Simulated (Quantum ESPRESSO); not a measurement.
# PbS (Galena): functionals and potentials for phonons, part 3 of 6

Aim: how far do the phonons of PbS (Galena) hang on the functional and the potentials?

Quantum ESPRESSO 7.5; DFT LDA, scalar-relativistic, plane waves, PseudoDojo norm-conserving pseudopotentials.

So far. Step 6 (Modes with the sum rule): The rule moves no optical mode by more than 0.1 cm⁻¹. Step 10 (Zone-centre response, PBE, PseudoDojo NC): The acoustic modes at Γ come out as far as 1.1 cm⁻¹ from zero, where they should vanish, a small numerical error; the Born charges miss their sum rule by 0.0012 e, which is good.

The database entry behind the starting cell differs from later determinations by our own check (about 0.1 % short), so it need not match the best structure at ambient conditions.

**11. Zone-centre analysis, PBE, PseudoDojo NC**

Level of this step: DFT PBE, scalar-relativistic, plane waves, PseudoDojo norm-conserving pseudopotentials (Quantum ESPRESSO).

Input file dynmat.in:

```
 &input
    fildyn='g.dyn',
    asr='simple',
    fileig='dynmat.eig',
    lperm=.true.,
 /
```

Started as:

```bash
dynmat.x -in dynmat.in > dynmat.out
```

Output:

```text
[banners, grids, parts of the stress and lines that vanish by symmetry left out]
[banner, memory and clock lines left out]
Program DYNMAT v.7.5

     Reading Dynamical Matrix from file g.dyn
     ...Force constants read
     ...epsilon and Z* read
     A direction for q was not specified:TO-LO splitting will be absent

     Polarizability (A^3 units)
     multiply by 0.166049 for Clausius-Mossotti correction
        65.057227   -0.000000   -0.000000
        -0.000000   65.057227    0.000000
[...]
IR activities are in (D/A)^2/amu units

# mode   [cm-1]    [THz]      IR
    1     -0.00   -0.0000    0.0000
    2      0.00    0.0000    0.0000
    3      0.00    0.0000    0.0000
    4     48.82    1.4636   15.6808
    5     48.82    1.4636   15.6808
    6     48.82    1.4636   15.6808

Electronic dielectric permittivity tensor (relative, adimensional)
[...]
... with zone-center polar mode contributions
[...]
-0.000000  274.664007    0.000000
         0.000000    0.000000  274.664007
```

The job ended after 0.6 s (1 thread of AMD EPYC 9R45, shared host).

This step gave:

```yaml
highest_optical_zone_centre_mode_no_lo_to_term: 48.82 cm⁻¹
lowest_optical_zone_centre_mode: 48.82 cm⁻¹
mean_static_dielectric_constant: 274.7
```

Unit eigenvectors of the mass-weighted matrix after the sum rule; no LO-TO term. The modes at Γ (shares of kinetic energy by element, %):

| mode | frequency (cm⁻¹) | symmetry | Pb % | S % |
| --- | --- | --- | --- | --- |
| 1 | 0.0 | acoustic | 87 | 13 |
| 2 | 0.0 | acoustic | 87 | 13 |
| 3 | 0.0 | acoustic | 87 | 13 |
| 4 | 48.8 | T1u | 13 | 87 |
| 5 | 48.8 | T1u | 13 | 87 |
| 6 | 48.8 | T1u | 13 | 87 |

With PBE and PseudoDojo NC the highest optical mode lies at 49 cm⁻¹, -29.6 % from the first level, in a cell 8.6 % larger.

**12. Check by a frozen phonon, PBE, PseudoDojo NC**

The atoms are moved along one mode, by 0.015 Å at most in any Cartesian component, and the restoring forces give its frequency without the response code: a check of the response kernel of this functional.

Input file frozen.in:

```
 &control
    calculation='scf',
    prefix='x',
    outdir='./tmp',
    pseudo_dir='./pseudo',
    tprnfor=.true.,
 /
 &system
    ibrav=2,
    celldm(1)=11.35651729,
    nat=2,
    ntyp=2,
    ecutwfc=62.0,
    occupations='fixed',
    nbnd=12,
 /
 &electrons
    conv_thr=1.0d-11,
    mixing_beta=0.7,
    electron_maxstep=100,
 /
ATOMIC_SPECIES
 Pb    207.2000  Pb.upf
 S      32.0600  S.upf
ATOMIC_POSITIONS crystal
 Pb    -0.000386250  -0.000386250   0.000386250
 S      0.502496002   0.502496002   0.497503998
K_POINTS automatic
 12 12 12 0 0 0
```

Started as:

```bash
OMP_NUM_THREADS=1 mpirun -n 4 pw.x -nk 4 -in frozen.in > frozen.out
```

Output:

```text
[banner, memory and clock lines left out]
Program PWSCF v.7.5

     G-vector sticks info

     bravais-lattice index     =            2
     lattice parameter (alat)  =      11.3565  a.u.
     unit-cell volume          =     366.1639 (a.u.)^3
     number of atoms/cell      =            2
     number of atomic types    =            2
     number of electrons       =        20.00
     number of Kohn-Sham states=           12
     kinetic-energy cutoff     =      62.0000  Ry
     charge density cutoff     =     248.0000  Ry
     scf convergence threshold =      1.0E-11
     mixing beta               =       0.7000
     number of iterations used =            8  plain     mixing
     Exchange-correlation= PBE
                           (   1   4   3   4   0   0   0)

     celldm(1)=  11.356517  celldm(2)=   0.000000  celldm(3)=   0.000000
     celldm(4)=   0.000000  celldm(5)=   0.000000  celldm(6)=   0.000000

     crystal axes: (cart. coord. in units of alat)
               a(1) = (  -0.500000   0.000000   0.500000 )
               a(2) = (   0.000000   0.500000   0.500000 )
               a(3) = (  -0.500000   0.500000   0.000000 )

     reciprocal axes: (cart. coord. in units 2 pi/alat)
               b(1) = ( -1.000000 -1.000000  1.000000 )
               b(2) = (  1.000000  1.000000  1.000000 )
               b(3) = ( -1.000000  1.000000 -1.000000 )

     PseudoPot. # 1 for Pb read from file:
     ./pseudo/Pb.upf
     Pseudo is Norm-conserving + core correction, Zval = 14.0
     Using radial grid of 1678 points,  6 beta functions with:
                l(1) =   0
                l(2) =   0
                l(3) =   1
                l(4) =   1
                l(5) =   2
                l(6) =   2

     PseudoPot. # 2 for S  read from file:
     ./pseudo/S.upf
     Pseudo is Norm-conserving + core correction, Zval =  6.0
     Using radial grid of 1148 points,  6 beta functions with:
                l(1) =   0
                l(2) =   0
                l(3) =   1
                l(4) =   1
                l(5) =   2
                l(6) =   2

     atomic species   valence    mass     pseudopotential
     Pb               14.00   207.20000     Pb( 1.00)
     S                 6.00    32.06000     S ( 1.00)

      8 Sym. Ops. (no inversion) found

   Cartesian axes

     site n.     atom                  positions (alat units)
         1        Pb     tau(   1) = (   0.0000000   0.0000000  -0.0003862  )
         2        S      tau(   2) = (  -0.5000000   0.5000000   0.5024960  )

     number of k points=   163

     Number of k-points >= 100: set verbosity='high' to print them.

     Dense  grid:    24045 G-vectors     FFT dimensions: (  45,  45,  45)

     Initial potential from superposition of free atoms

     starting charge      19.9978, renormalised to      20.0000
     Starting wfcs are   13 randomized atomic wfcs

     per-process dynamical memory:    44.9 Mb

     Self-consistent Calculation

     iteration #  1     ecut=    62.00 Ry     beta= 0.70
     Davidson diagonalization with overlap
     ethr =  1.00E-02,  avg # of iterations =  2.1

     Threshold (ethr) on eigenvalues was too large:
     Diagonalizing with lowered threshold

     Davidson diagonalization with overlap
     ethr =  7.31E-04,  avg # of iterations =  2.0

     total energy              =    -162.79071381 Ry
     estimated scf accuracy    <       0.14050004 Ry

     iteration #  2     ecut=    62.00 Ry     beta= 0.70
     Davidson diagonalization with overlap
     ethr =  7.03E-04,  avg # of iterations =  2.9

     total energy              =    -162.82827007 Ry
     estimated scf accuracy    <       0.12257873 Ry

     iteration #  3     ecut=    62.00 Ry     beta= 0.70
     Davidson diagonalization with overlap
     ethr =  6.13E-04,  avg # of iterations =  2.0

     total energy              =    -162.85212271 Ry
     estimated scf accuracy    <       0.00052992 Ry

     iteration #  4     ecut=    62.00 Ry     beta= 0.70
     Davidson diagonalization with overlap
     c_bands:  1 eigenvalues not converged
     ethr =  2.65E-06,  avg # of iterations =  7.6

     total energy              =    -162.85252401 Ry
     estimated scf accuracy    <       0.00048026 Ry

     iteration #  5     ecut=    62.00 Ry     beta= 0.70
     Davidson diagonalization with overlap
     ethr =  2.40E-06,  avg # of iterations =  2.2

     total energy              =    -162.85257764 Ry
     estimated scf accuracy    <       0.00002008 Ry

     iteration #  6     ecut=    62.00 Ry     beta= 0.70
     Davidson diagonalization with overlap
     ethr =  1.00E-07,  avg # of iterations =  3.5

     total energy              =    -162.85258309 Ry
     estimated scf accuracy    <       0.00000024 Ry

     iteration #  7     ecut=    62.00 Ry     beta= 0.70
     Davidson diagonalization with overlap
     ethr =  1.18E-09,  avg # of iterations =  3.7

     total energy              =    -162.85258316 Ry
     estimated scf accuracy    <       0.00000024 Ry

     iteration #  8     ecut=    62.00 Ry     beta= 0.70
     Davidson diagonalization with overlap
     ethr =  1.18E-09,  avg # of iterations =  2.0

     total energy              =    -162.85258315 Ry
     estimated scf accuracy    <       0.00000004 Ry

     iteration #  9     ecut=    62.00 Ry     beta= 0.70
     Davidson diagonalization with overlap
     ethr =  1.89E-10,  avg # of iterations =  3.1

     total energy              =    -162.85258317 Ry
     estimated scf accuracy    <       0.00000002 Ry

     iteration # 10     ecut=    62.00 Ry     beta= 0.70
     Davidson diagonalization with overlap
     ethr =  8.56E-11,  avg # of iterations =  2.0

     total energy              =    -162.85258317 Ry
     estimated scf accuracy    <          8.6E-11 Ry

     iteration # 11     ecut=    62.00 Ry     beta= 0.70
     Davidson diagonalization with overlap
     ethr =  4.31E-13,  avg # of iterations =  5.1

     End of self-consistent calculation

     Number of k-points >= 100: set verbosity='high' to print the bands.

     highest occupied, lowest unoccupied level (ev):     8.0499    8.5565

!    total energy              =    -162.85258317 Ry
     estimated scf accuracy    <          7.8E-12 Ry

     The total energy is the sum of the following terms:
     one-electron contribution =     -38.02322454 Ry
     hartree contribution      =      31.19353244 Ry
     xc contribution           =     -46.23998836 Ry
     ewald contribution        =    -109.78290270 Ry

     convergence has been achieved in  11 iterations

     Forces acting on atoms (cartesian axes, Ry/au):

     atom    1 type  1   force =     0.00000000    0.00000000    0.00016620
     atom    2 type  2   force =     0.00000000    0.00000000   -0.00016620

     Total force =     0.000235     Total SCF correction =     0.000002

     XML data file, charge density, pseudopotentials, collected wavefunctions
```

The job ended after 19 s (4 MPI ranks).

This step gave:

* gap on the k-mesh: 0.5066 eV
* frequency from the forces: 49.2 cm⁻¹
* frequency from linear response: 48.8 cm⁻¹

The forces give 49.2 cm⁻¹ against 48.8 cm⁻¹ from linear response after the sum rule.

**13. Relaxation, PBE+D3(BJ), GBRV ultrasoft**

The potential files change with the level, under the same file names as before.

This step: DFT PBE+D3(BJ), scalar-relativistic, plane waves, GBRV ultrasoft pseudopotentials (Quantum ESPRESSO 7.5).

Input file relax.in:

```
 &control
    calculation='vc-relax',
    prefix='x',
    outdir='./tmp',
    pseudo_dir='./pseudo',
    tprnfor=.true.,
    tstress=.true.,
    forc_conv_thr=2.0d-05,
    etot_conv_thr=1.0d-07,
    nstep=40,
 /
 &system
    ibrav=2,
    celldm(1)=11.04818729,
    nat=2,
    ntyp=2,
    ecutwfc=48,
    ecutrho=288.0,
    occupations='smearing',
    smearing='gaussian',
    degauss=0.002,
    vdw_corr='grimme-d3',
    dftd3_version=4,
    dftd3_threebody=.false.,
 /
 &electrons
    conv_thr=1.0d-11,
    mixing_beta=0.7,
    electron_maxstep=100,
 /
 &ions
 /
 &cell
    press_conv_thr=0.2,
 /
ATOMIC_SPECIES
 Pb    207.2000  Pb.upf
 S      32.0600  S.upf
ATOMIC_POSITIONS crystal
 Pb     0.000000000   0.000000000   0.000000000
 S      0.500000000   0.500000000   0.500000000
K_POINTS automatic
 12 12 12 0 0 0
```

Started as:

```bash
OMP_NUM_THREADS=1 mpirun -n 4 pw.x -nk 4 -in relax.in > relax.out
```

Output:

```text
[banners, grids, parts of the stress and lines that vanish by symmetry left out]
[banner, memory and clock lines left out]
Program PWSCF v.7.5

[...]
kinetic-energy cutoff     =      48.0000  Ry
     charge density cutoff     =     288.0000  Ry
     scf convergence threshold =      1.0E-11
[...]
energy convergence thresh.=      1.0E-07
     force convergence thresh. =      2.0E-05
     press convergence thresh. =      2.0E-01
     Exchange-correlation=  SLA  PW   PBX  PBC
                           (   1   4   3   4   0   0   0)
[...]
48 Sym. Ops., with inversion, found
[...]
number of k points=    72  Gaussian smearing, width (Ry)=  0.0020
[...]
c_bands:  1 eigenvalues not converged
[...]
End of self-consistent calculation
[...]
the Fermi energy is     9.4903 ev
[...]
(   1   4   3   4   0   0   0)
[...]
48 Sym. Ops., with inversion, found
[...]
number of k points=    72  Gaussian smearing, width (Ry)=  0.0020
[...]
c_bands:  1 eigenvalues not converged
     c_bands:  1 eigenvalues not converged
[...]
c_bands:  1 eigenvalues not converged
     c_bands:  1 eigenvalues not converged
[...]
End of self-consistent calculation
[...]
the Fermi energy is     8.7994 ev
!    total energy              =    -188.38617919 Ry
[...]
convergence has been achieved in  14 iterations
[...]
atom    1 type  1   force =     0.00000000    0.00000000    0.00000000
     atom    2 type  2   force =    -0.00000000   -0.00000000   -0.00000000
     Total force =     0.000000     Total SCF correction =     0.000000
[...]
total   stress  (Ry/bohr**3)                   (kbar)     P=        0.06
[...]
XML data file, charge density, pseudopotentials, collected wavefunctions
```

Wall time 41 s (4 MPI ranks); 2.7 min of CPU time.

Step by step:

| step | energy less that of the first step (eV) | largest force (eV/Å) | pressure (GPa) | volume (Å³) |
| --- | --- | --- | --- | --- |
| 1 | 0.0000 | 0.0000 | 2.63 | 49.96 |
| 2 | -0.0091 | 0.0000 | 1.73 | 50.63 |
| 3 | -0.0150 | 0.0000 | 0.81 | 51.38 |
| 4 | -0.0168 | 0.0000 | 0.04 | 52.05 |
| 5 | -0.0168 | 0.0000 | 0.00 | 52.08 |
| 6 | -0.0168 | 0.0000 | 0.00 | 52.08 |
| 7 | -0.0175 | 0.0000 | 0.01 | 52.08 |

| conventional cell, symmetrised | before | after | change |
| --- | --- | --- | --- |
| a (Å) | 5.846 | 5.928 | +1.4 % |
| b (Å) | 5.846 | 5.928 | +1.4 % |
| c (Å) | 5.846 | 5.928 | +1.4 % |
| volume (Å³/atom) | 24.98 | 26.04 | +4.2 % |

Final coordinates:

```
Pb S
1.0
    -2.96402    0.00000    2.96402
     0.00000    2.96402    2.96402
    -2.96402    2.96402    0.00000
Pb S
1 1
Direct
  0.00000 0.00000 0.00000
  0.50000 0.50000 0.50000
```

Read from the output:

```yaml
volume_per_atom: 26.04 Å³
pressure: 0.006000 GPa
gap_on_the_k_mesh: 0.3612 eV
```

The volume changes by +4.2 % from the cell with which this run began.

**14. Ground state, PBE+D3(BJ), GBRV ultrasoft**

Input file scf.in:

```
 &control
    calculation='scf',
    prefix='x',
    outdir='./tmp',
    pseudo_dir='./pseudo',
    tprnfor=.true.,
    tstress=.true.,
 /
 &system
    ibrav=2,
    celldm(1)=11.20235893,
    nat=2,
    ntyp=2,
    ecutwfc=40.0,
    ecutrho=240.0,
    occupations='smearing',
    smearing='gaussian',
    degauss=0.002,
    vdw_corr='grimme-d3',
    dftd3_version=4,
    dftd3_threebody=.false.,
 /
 &electrons
    conv_thr=1.0d-12,
    mixing_beta=0.7,
    electron_maxstep=100,
 /
ATOMIC_SPECIES
 Pb    207.2000  Pb.upf
 S      32.0600  S.upf
ATOMIC_POSITIONS crystal
 Pb     0.000000000   0.000000000   0.000000000
 S      0.500000000   0.500000000   0.500000000
K_POINTS automatic
 12 12 12 0 0 0
```

Started as:

```bash
OMP_NUM_THREADS=1 mpirun -n 4 pw.x -nk 4 -in scf.in > scf.out
```

Output:

```text
[banners, grids, parts of the stress and lines that vanish by symmetry left out]
[banner, memory and clock lines left out]
Program PWSCF v.7.5

[...]
kinetic-energy cutoff     =      40.0000  Ry
     charge density cutoff     =     240.0000  Ry
     scf convergence threshold =      1.0E-12
[...]
Exchange-correlation=  SLA  PW   PBX  PBC
                           (   1   4   3   4   0   0   0)
[...]
48 Sym. Ops., with inversion, found
[...]
number of k points=    72  Gaussian smearing, width (Ry)=  0.0020
[...]
c_bands:  1 eigenvalues not converged
[...]
End of self-consistent calculation
[...]
the Fermi energy is     8.7953 ev
!    total energy              =    -188.38589361 Ry
[...]
convergence has been achieved in  13 iterations
[...]
atom    1 type  1   force =     0.00000000   -0.00000000    0.00000000
     atom    2 type  2   force =    -0.00000000    0.00000000   -0.00000000
     Total force =     0.000000     Total SCF correction =     0.000000
[...]
total   stress  (Ry/bohr**3)                   (kbar)     P=        0.44
[...]
XML data file, charge density, pseudopotentials, collected wavefunctions
```

Run time: 8 s. Hardware: 4 MPI ranks.

This step gave:

```
pressure          : 0.04400 GPa
gap on the k-mesh : 0.3613 eV
```

**15. Self-consistent run for the response, PBE+D3(BJ), GBRV ultrasoft**

Changes to scf.in since step 14:

```diff
@@ -15,5 +15,4 @@
     ecutrho=240.0,
-    occupations='smearing',
-    smearing='gaussian',
-    degauss=0.002,
+    occupations='fixed',
+    nbnd=12,
     vdw_corr='grimme-d3',
```

Output:

```text
[banners, grids, parts of the stress and lines that vanish by symmetry left out]
[banner, memory and clock lines left out]
Program PWSCF v.7.5

[...]
kinetic-energy cutoff     =      40.0000  Ry
     charge density cutoff     =     240.0000  Ry
     scf convergence threshold =      1.0E-12
[...]
Exchange-correlation=  SLA  PW   PBX  PBC
                           (   1   4   3   4   0   0   0)
[...]
48 Sym. Ops., with inversion, found
[...]
number of k points=    72
[...]
c_bands:  1 eigenvalues not converged
[...]
End of self-consistent calculation
[...]
highest occupied, lowest unoccupied level (ev):     8.6591    9.0204
!    total energy              =    -188.38589361 Ry
[...]
convergence has been achieved in  18 iterations
[...]
atom    1 type  1   force =     0.00000000    0.00000000    0.00000000
     atom    2 type  2   force =     0.00000000    0.00000000    0.00000000
     Total force =     0.000000     Total SCF correction =     0.000000
[...]
total   stress  (Ry/bohr**3)                   (kbar)     P=        0.43
[...]
XML data file, charge density, pseudopotentials, collected wavefunctions
```

Wall time 8.9 s (4 MPI ranks); 34 s of CPU time.

This step gave:

| Quantity | Value |
| --- | --- |
| pressure | 0.04300 GPa |

(Part 3 of 6 ends here.)

[Host names and launcher messages were left out of these logs when they were recorded.]

[Logs are printed without paths, hosts, clocks, repeated set-up lines and the standing remarks that a program may print on its own settings, such as how far it seeks lower states.]

[Hosts, paths, dates, database ids (printed as entryN), source tags and the programs' standing remarks are cut or masked in the printed files.]
